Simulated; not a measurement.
# Cost against accuracy in the optics of Tl

How far do the settings move the optical read-outs of Tl?

Program: an electronic-structure code. Level of theory: DFT, PBE, plane-wave PAW, default files, scalar-relativistic, independent-particle optical response without local fields. Results are calculated unless marked as measured.

## Step 1: Starting point

Symmetry: P6_3/mmc, No. 194, hexagonal system. Conventional cell: a = 3.456 Å, b = 3.456 Å, c = 5.525 Å, α = 90.00°, β = 90.00°, γ = 120.00°. Tl has 12 Tl at 3.41 to 3.46 Å nearest.

## Step 2: Spectrum

With the density converged, the vertical transitions are summed over the zone.

The input, input.yaml:

```yaml
crystal:
  lattice:
    - [3.456, 0.0, 0.0]
    - [-1.728, 2.9929837955, 0.0]
    - [0.0, 0.0, 5.525]
  atoms:
    - { symbol: Tl, position: [0.6666666667, 0.3333333333, 0.75] }
    - { symbol: Tl, position: [0.3333333333, 0.6666666667, 0.25] }
kpoints:
  mp_grid: { grid: [10, 10, 6] }
scf:
  occupations: { method: fermi_dirac, width: 0.05 }
hamiltonian:
  xc: pbe
  pseudopotentials: { kind: paw }
output:
  optics:
    e_range: [0, 20]
    de: 0.05
    sigma: 0.1
    drude_damping: 0.05
    nscf_kmesh: { grid: [12, 12, 6] }
    bands: { spectra_wanted_up_to: 20 }
```

The run is started by

```bash
$ dft run input.yaml --threads 4 --pin off --max-ram 8192MiB --backend cpu --events-out ev --progress --plain --runs-dir out
```

Numbers of over 12 decimals in the logs are rounded to 6 here.

The program printed:

```text
[...]
Crystal: 2 atoms, lattice volume = 57.149 Å³
Basis set: ecut = 420 eV, 1105 PW (Γ)
Bands: 17, of which v1, the nominal top of the filled ones, is band 13 counted from 1 (12 counted from 0)
[...]
Space group: P63/mmc (ITA 194), of the structure as read, at distance tolerance 3.9e-5 Å
k-points: 56 of 600
[...]
preconditioner: auto → Resta (q_TF=auto, 2.393 Å⁻¹)  ε∞=4.3  [insulator: Δε(μ)=0.122 eV  Ē_g=13.782 eV  σ=0.050 eV  W_gap=0.54  n_scr=22 (ndim 8)  ℏωp=25.0 eV  f_vac=0.000  D(μ)=0.86/eV (n_scr^D=2)  ε∞_Penn≈4.3]
[...]
SCF 1 converged in 8 iterations: F = -22888.264161 eV  dr2 = 2.47e-12
[...]
SCF converged after 8 iterations
Free energy (F): -22888.264161 eV
[...]
Fermi energy:    10.500167 eV
[...]
(head of the table of spectra)
# intraband_term = drude
# n_periodic_directions = 3
# eps1_interband_at_0(xx yy zz xy xz yz) = 102.241994 102.241994 64.917207 -0.000000 0.000000 0.000000
# eps1_interband_at_0_completed(xx yy zz) = 102.341479 102.341479 65.016825
# k_sum = mesh_cells
# eps2_relative_error = 0.0033
# drude_weight_relative_error = 0.0108
# eps1_interband_at_0_relative_error = 0.0065
# f_sum_interband_n_eff(xx yy zz) = 22.488876 22.488876 21.523765
# f_sum_interband_n_eff_momentum_only(xx yy zz) = 12.043330 12.043330 11.334175
# fermi_ev = 10.456105
# fermi_mp_grid = 12 12 6
# fermi_mp_shift = 0 0 0
# occupation_method = fermi_dirac
# smearing_width_ev = 5e-2
# drude_damping_ev = 5e-2
# drude_plasma_energy_squared_ev2(xx yy zz xy xz yz) = 54.966629 54.966629 76.884495 0.000000 0.000000 0.000000
# drude_plasma_energy_ev(xx yy zz) = 7.413948 7.413948 8.768380
# f_sum_intraband_n_eff(xx yy zz) = 2.278216 2.278216 3.186651
# f_sum_n_eff(xx yy zz) = 24.767092 24.767092 24.710417 of n_electrons = 26.000000
```

Wall time 71 s (4 threads of Arm Neoverse V1, shared host); peak memory 0.97 GiB.

This step gave:

```
main peak of the optical conductivity above 1 eV, first axis : 1.519 eV
centre of weight of the strongest loss peak in the window    : 9.836 eV
Drude plasma energy, first axis                              : 7.414 eV
bands summed                                                 : 45
spectra valid up to                                          : 30.90 eV
program's estimate of the k-sum error in Im epsilon          : 0.33 %
electrons in the f-sum                                       : 24.77
```

The Im ε has structure finer than the step of the table below, so its rows give means over 0.5 eV, whole bins alone (the curve runs from 0.3 to 20 eV). Peaks (eV: height): E ∥ x or y 1.40: 50.7; E ∥ z 2.10: 22.5.

The Im ε by photon energy; means over each step:

```
photon energy (eV)  E ∥ x or y  E ∥ z
               1.0        42.7   32.4
               1.5        46.3   27.1
               2.0        21.8   20.7
               2.5        11.7   12.8
               3.0        5.51   4.37
               3.5        2.90   2.34
               4.0        3.26   3.17
               4.5        4.21   3.28
               5.0        3.72   2.78
               5.5        2.71   2.63
               6.0        2.03   2.21
               6.5        1.70   1.70
               7.0        1.35   1.34
               7.5        1.10   1.03
               8.0       0.983  0.785
               8.5       0.782  0.608
               9.0       0.568  0.464
               9.5       0.442  0.423
              10.0       0.370  0.390
              10.5       0.322  0.363
              11.0       0.399  0.434
              11.5       0.889  0.914
              12.0        1.01  0.998
              12.5       0.921  0.949
              13.0       0.870  0.889
              13.5       0.787  0.773
              14.0       0.808  0.770
              14.5       0.777  0.770
              15.0       0.820  0.886
              15.5       0.820  0.898
              16.0       0.787  0.824
              16.5       0.764  0.758
              17.0       0.761  0.708
              17.5       0.782  0.679
              18.0       0.833  0.674
              18.5       0.816  0.643
              19.0       0.619  0.524
              19.5       0.461  0.425
```

## Step 3: Functional LDA

Another local or semilocal functional on the same cell shows how much of the result is the choice of functional.

This step: DFT, LDA, plane-wave PAW, default files, scalar-relativistic, independent-particle optical response without local fields.

Changes to input.yaml since step 2:

```diff
@@ -13,3 +13,3 @@
 hamiltonian:
-  xc: pbe
+  xc: lda
   pseudopotentials: { kind: paw }
```

The program printed:

```text
[...]
Crystal: 2 atoms, lattice volume = 57.149 Å³
Basis set: ecut = 420 eV, 1105 PW (Γ)
Bands: 17, of which v1, the nominal top of the filled ones, is band 13 counted from 1 (12 counted from 0)
[...]
k-points: 56 of 600
[...]
SCF 1 converged in 9 iterations: F = -22293.179692 eV  dr2 = 6.23e-13
[...]
SCF converged after 9 iterations
Free energy (F): -22293.179692 eV
[...]
Fermi energy:    10.075569 eV
[...]
(head of the table of spectra)
# intraband_term = drude
# n_periodic_directions = 3
[...]
# eps1_interband_at_0_completed(xx yy zz) = 103.022938 103.022938 65.851570
# k_sum = mesh_cells
# eps2_relative_error = 0.0032
# drude_weight_relative_error = 0.0111
# eps1_interband_at_0_relative_error = 0.0063
# f_sum_interband_n_eff(xx yy zz) = 22.622725 22.622725 21.669689
# f_sum_interband_n_eff_momentum_only(xx yy zz) = 12.135720 12.135720 11.430544
# fermi_ev = 10.032063
# fermi_mp_grid = 12 12 6
# fermi_mp_shift = 0 0 0
# occupation_method = fermi_dirac
# smearing_width_ev = 5e-2
# drude_damping_ev = 5e-2
[...]
# drude_plasma_energy_ev(xx yy zz) = 7.357306 7.357306 8.719656
# f_sum_intraband_n_eff(xx yy zz) = 2.243538 2.243538 3.151334
# f_sum_n_eff(xx yy zz) = 24.866263 24.866263 24.821023 of n_electrons = 26.000000
```

Wall time 70 s (4 threads); peak memory 0.98 GiB.

Read-outs, printed or worked out from the files:

- centre of weight of the strongest loss peak in the window: 9.786 eV
- Drude plasma energy, first axis: 7.357 eV
- spectra valid up to: 30.96 eV
- program's estimate of the k-sum error in Im epsilon: 0.32 %
- electrons in the f-sum: 24.87

The Im ε, E ∥ x or y has structure finer than the step of the table below, so its rows give means over 0.5 eV, whole bins alone (the curve runs from 0.3 to 20 eV). Peaks (eV: height): base run 1.40: 50.7; functional LDA 1.40: 49.5.

The runs together, line E ∥ x or y. The Im ε, E ∥ x or y by photon energy; means over each step:

```csv
photon energy (eV),base run,functional LDA
1.0,42.7,42.2
1.5,46.3,45.3
2.0,21.8,21.8
2.5,11.7,11.9
3.0,5.51,5.62
3.5,2.90,2.88
4.0,3.26,3.03
4.5,4.21,4.22
5.0,3.72,3.81
5.5,2.71,2.80
6.0,2.03,2.12
6.5,1.70,1.75
7.0,1.35,1.41
7.5,1.10,1.15
8.0,0.983,1.02
8.5,0.782,0.816
9.0,0.568,0.591
9.5,0.442,0.461
10.0,0.370,0.386
10.5,0.322,0.337
11.0,0.399,0.545
11.5,0.889,1.00
12.0,1.01,1.01
12.5,0.921,0.951
13.0,0.870,0.862
13.5,0.787,0.807
14.0,0.808,0.821
14.5,0.777,0.799
15.0,0.820,0.843
15.5,0.820,0.832
16.0,0.787,0.796
16.5,0.764,0.776
17.0,0.761,0.782
17.5,0.782,0.823
18.0,0.833,0.858
18.5,0.816,0.794
19.0,0.619,0.563
19.5,0.461,0.430
```

The conductivity's main peak above 1 eV stays at 1.52 eV, the Drude plasma energy along the first axis goes from 7.41 to 7.36 eV and the centre of weight of the strongest loss peak goes from 9.84 to 9.79 eV, at about the same cost.

## Step 4: Functional r2SCAN

r2SCAN is a meta-GGA; through the kinetic-energy density it tends to open gaps somewhat over a GGA.

This step: DFT, r2SCAN, plane-wave PAW, default files, scalar-relativistic, independent-particle optical response without local fields.

Changes to input.yaml since step 3:

```diff
@@ -13,3 +13,3 @@
 hamiltonian:
-  xc: lda
+  xc: r2scan
   pseudopotentials: { kind: paw }
```

The program printed:

```text
[...]
Crystal: 2 atoms, lattice volume = 57.149 Å³
Basis set: ecut = 500 eV, 1461 PW (Γ), exchange–correlation on 108×108×180 points (64 copies of the dense FFT grid, shifted against one another)
Bands: 17, of which v1, the nominal top of the filled ones, is band 13 counted from 1 (12 counted from 0)
[...]
k-points: 56 of 600
[...]
SCF 1 converged in 8 iterations: F = -22917.165849 eV  dr2 = 7.58e-12
[...]
SCF converged after 8 iterations
Free energy (F): -22917.165849 eV
[...]
Fermi energy:    10.478684 eV
[...]
(head of the table of spectra)
# intraband_term = drude
# n_periodic_directions = 3
[...]
# eps1_interband_at_0_completed(xx yy zz) = 99.295575 99.295575 64.719618
# k_sum = mesh_cells
# eps2_relative_error = 0.0034
# drude_weight_relative_error = 0.0123
# eps1_interband_at_0_relative_error = 0.0065
# f_sum_interband_n_eff(xx yy zz) = 23.640558 23.640558 22.643789
# f_sum_interband_n_eff_momentum_only(xx yy zz) = 11.687690 11.687690 10.999143
# fermi_ev = 10.434094
# fermi_mp_grid = 12 12 6
# fermi_mp_shift = 0 0 0
# occupation_method = fermi_dirac
# smearing_width_ev = 5e-2
# drude_damping_ev = 5e-2
[...]
# drude_plasma_energy_ev(xx yy zz) = 7.476594 7.476594 8.901308
# f_sum_intraband_n_eff(xx yy zz) = 2.316879 2.316879 3.284002
# f_sum_n_eff(xx yy zz) = 25.957437 25.957437 25.927791 of n_electrons = 26.000000
```

The job ended after 85 s (4 threads; peak memory 1.1 GiB).

Read-outs, printed or worked out from the files:

- main peak of the optical conductivity above 1 eV, first axis: 1.572 eV
- centre of weight of the strongest loss peak in the window: 10.22 eV
- Drude plasma energy, first axis: 7.477 eV
- spectra valid up to: 32.18 eV
- program's estimate of the k-sum error in Im epsilon: 0.34 %
- electrons in the f-sum: 25.96

The Im ε, E ∥ x or y has structure finer than the step of the table below, so its rows give means over 0.5 eV, whole bins alone (the curve runs from 0.3 to 20 eV). Peaks (eV: height): base run 1.40: 50.7; functional r2SCAN 1.45: 47.6.

The runs together, line E ∥ x or y. Im ε, E ∥ x or y against photon energy; means over each step:

```
photon energy (eV)  base run  functional r2SCAN
               1.0      42.7               40.1
               1.5      46.3               44.4
               2.0      21.8               23.7
               2.5      11.7               13.1
               3.0      5.51               6.35
               3.5      2.90               3.12
               4.0      3.26               2.51
               4.5      4.21               3.78
               5.0      3.72               3.86
               5.5      2.71               3.23
               6.0      2.03               2.32
               6.5      1.70               1.83
               7.0      1.35               1.57
               7.5      1.10               1.25
               8.0     0.983               1.06
               8.5     0.782              0.948
               9.0     0.568              0.720
               9.5     0.442              0.533
              10.0     0.370              0.429
              10.5     0.322              0.367
              11.0     0.399              0.323
              11.5     0.889              0.338
              12.0      1.01              0.774
              12.5     0.921              0.982
              13.0     0.870              0.892
              13.5     0.787              0.869
              14.0     0.808              0.774
              14.5     0.777              0.777
              15.0     0.820              0.761
              15.5     0.820              0.768
              16.0     0.787              0.798
              16.5     0.764              0.772
              17.0     0.761              0.744
              17.5     0.782              0.731
              18.0     0.833              0.735
              18.5     0.816              0.779
              19.0     0.619              0.810
              19.5     0.461              0.750
```

The conductivity's main peak above 1 eV goes from 1.52 to 1.57 eV, the Drude plasma energy along the first axis goes from 7.41 to 7.48 eV and the centre of weight of the strongest loss peak goes from 9.84 to 10.2 eV, at about the same cost.

## Step 5: Spin-orbit coupling

Does spin-orbit coupling matter here? It needs spinor wave functions, so it costs several times more.

This step: DFT, PBE, plane-wave PAW, default files, with spin-orbit coupling, independent-particle optical response without local fields.

Changes to input.yaml since step 4:

```diff
@@ -13,4 +13,7 @@
 hamiltonian:
-  xc: r2scan
-  pseudopotentials: { kind: paw }
+  xc: pbe
+  pseudopotentials: { kind: paw_fr }
+magnetization:
+  noncollinear: true
+  spin_orbit: true
 output:
```

The program printed:

```text
[...]
Crystal: 2 atoms, lattice volume = 57.149 Å³
Basis set: ecut = 420 eV, 1105 PW (Γ)
Bands: 34, of which v1, the nominal top of the filled ones, is band 26 counted from 1 (25 counted from 0)
[...]
k-points: 56 of 600
[...]
SCF 1 converged in 10 iterations: F = -22959.908948 eV  dr2 = 7.49e-13
[...]
SCF converged after 10 iterations
Magnetization: |M| = 0.0000 μB,  M = (+0.0000, +0.0000, +0.0000) μB
[...]
Free energy (F): -22959.908948 eV
[...]
Fermi energy:    10.361638 eV
[...]
(head of the table of spectra)
# intraband_term = drude
# n_periodic_directions = 3
[...]
# eps1_interband_at_0_completed(xx yy zz) = 43.441394 43.441394 77.358714
# k_sum = mesh_cells
# eps2_relative_error = 0.0048
# drude_weight_relative_error = 0.0032
# eps1_interband_at_0_relative_error = 0.0209
# f_sum_interband_n_eff(xx yy zz) = 22.830274 22.830274 21.906970
# f_sum_interband_n_eff_momentum_only(xx yy zz) = 12.354689 12.354689 11.607151
# fermi_ev = 10.285727
# fermi_mp_grid = 12 12 6
# fermi_mp_shift = 0 0 0
# occupation_method = fermi_dirac
# smearing_width_ev = 5e-2
# drude_damping_ev = 5e-2
[...]
# drude_plasma_energy_ev(xx yy zz) = 6.784514 6.784514 8.185070
# f_sum_intraband_n_eff(xx yy zz) = 1.907802 1.907802 2.776774
# f_sum_n_eff(xx yy zz) = 24.738075 24.738075 24.683744 of n_electrons = 26.000000
```

The job ended after 5.6 min (4 threads; peak memory 2.1 GiB).

Numbers from this step:

| Item | Value |
| --- | --- |
| main peak of the optical conductivity above 1 eV, first axis | 1.295 eV |
| centre of weight of the strongest loss peak in the window | 9.572 eV |
| Drude plasma energy, first axis | 6.785 eV |
| bands summed | 90 |
| spectra valid up to | 30.68 eV |
| program's estimate of the k-sum error in Im epsilon | 0.48 % |
| electrons in the f-sum | 24.74 |

The Im ε, E ∥ x or y has structure finer than the step of the table below, so its rows give means over 1 eV, whole bins alone (the curve runs from 0.3 to 20 eV). Peaks (eV: height): base run 1.4: 50.7; spin-orbit coupling 1.2: 60.6.

The runs together, line E ∥ x or y. Im ε, E ∥ x or y against photon energy; means over each step:

| photon energy (eV) | base run | spin-orbit coupling |
| --- | --- | --- |
| 1 | 45.5 | 50.4 |
| 2 | 25.3 | 22.0 |
| 3 | 5.85 | 7.71 |
| 4 | 3.36 | 4.39 |
| 5 | 3.63 | 3.39 |
| 6 | 2.08 | 2.40 |
| 7 | 1.37 | 1.45 |
| 8 | 0.967 | 1.00 |
| 9 | 0.582 | 0.610 |
| 10 | 0.372 | 0.506 |
| 11 | 0.478 | 0.799 |
| 12 | 0.976 | 0.775 |
| 13 | 0.864 | 0.909 |
| 14 | 0.795 | 0.826 |
| 15 | 0.810 | 0.839 |
| 16 | 0.789 | 0.789 |
| 17 | 0.762 | 0.839 |
| 18 | 0.825 | 0.738 |
| 19 | 0.630 | 0.530 |

The conductivity's main peak above 1 eV goes from 1.52 to 1.29 eV, the Drude plasma energy along the first axis goes from 7.41 to 6.78 eV and the centre of weight of the strongest loss peak goes from 9.84 to 9.57 eV, at 4.7 times the base run's time.

## Step 6: The ladder

Times are for 4 threads of Arm Neoverse V1, shared host. The runs compared:

```
no.                  run  Drude plasma energy, first axis (eV)  main peak of the optical conductivity above 1 eV, first axis (eV)  centre of weight of the strongest loss peak in the window (eV)     time  memory (GiB)
  1             spectrum                                 7.414                                                              1.519                                                           9.836     71 s          0.97
  2       functional LDA                                 7.357                                                              1.519                                                           9.786     70 s          0.98
  3    functional r2SCAN                                 7.477                                                              1.572                                                           10.22     85 s           1.1
  4  spin-orbit coupling                                 6.785                                                              1.295                                                           9.572  5.6 min           2.1
```

## Step 7: Summary of results

| Property | Result |
| --- | --- |
| main peak of the optical conductivity above 1 eV, first axis | 1.52 eV |
| Drude plasma energy, first axis | 7.41 eV |
| centre of weight of the strongest loss peak in the window, first axis | 9.84 eV |

What this shows: The Drude plasma energy along the first axis moves most in “spin-orbit coupling” (-8 %). It changes by under 1 % in “functional r2SCAN” and “functional LDA”. Along x the bare Drude plasma energy is 7.4 eV; Re ε first rises through zero at 9.79 eV, higher, since interband strength adds to the carriers'. Across the runs of step 6 the Drude plasma energy, first axis runs from 6.78 eV (spin-orbit coupling) to 7.48 eV (functional r2SCAN), while the wall time spans a factor of 4.8. In the base run ε includes the program's bounded estimate of what the bands above those summed add. The carriers' damping of 0.05 eV is typed, not computed; at 0.8 eV the carriers give 13 % of Im ε along the first axis; the rest comes from the sum over bands, which at low energy also holds close bands and the noise of the mesh. Spin-orbit coupling is left out of the base run although heavy atoms are present. The Fermi-Dirac width of 0.05 eV acts as an electron temperature of 580 K in the carriers' term.

[Logs are printed without paths, hosts, clocks, repeated set-up lines and the standing remarks that a program may print on its own settings, such as how far it seeks lower states.]

[Hosts, paths, dates, database ids (printed as entryN), source tags and the programs' standing remarks are cut or masked in the printed files.]
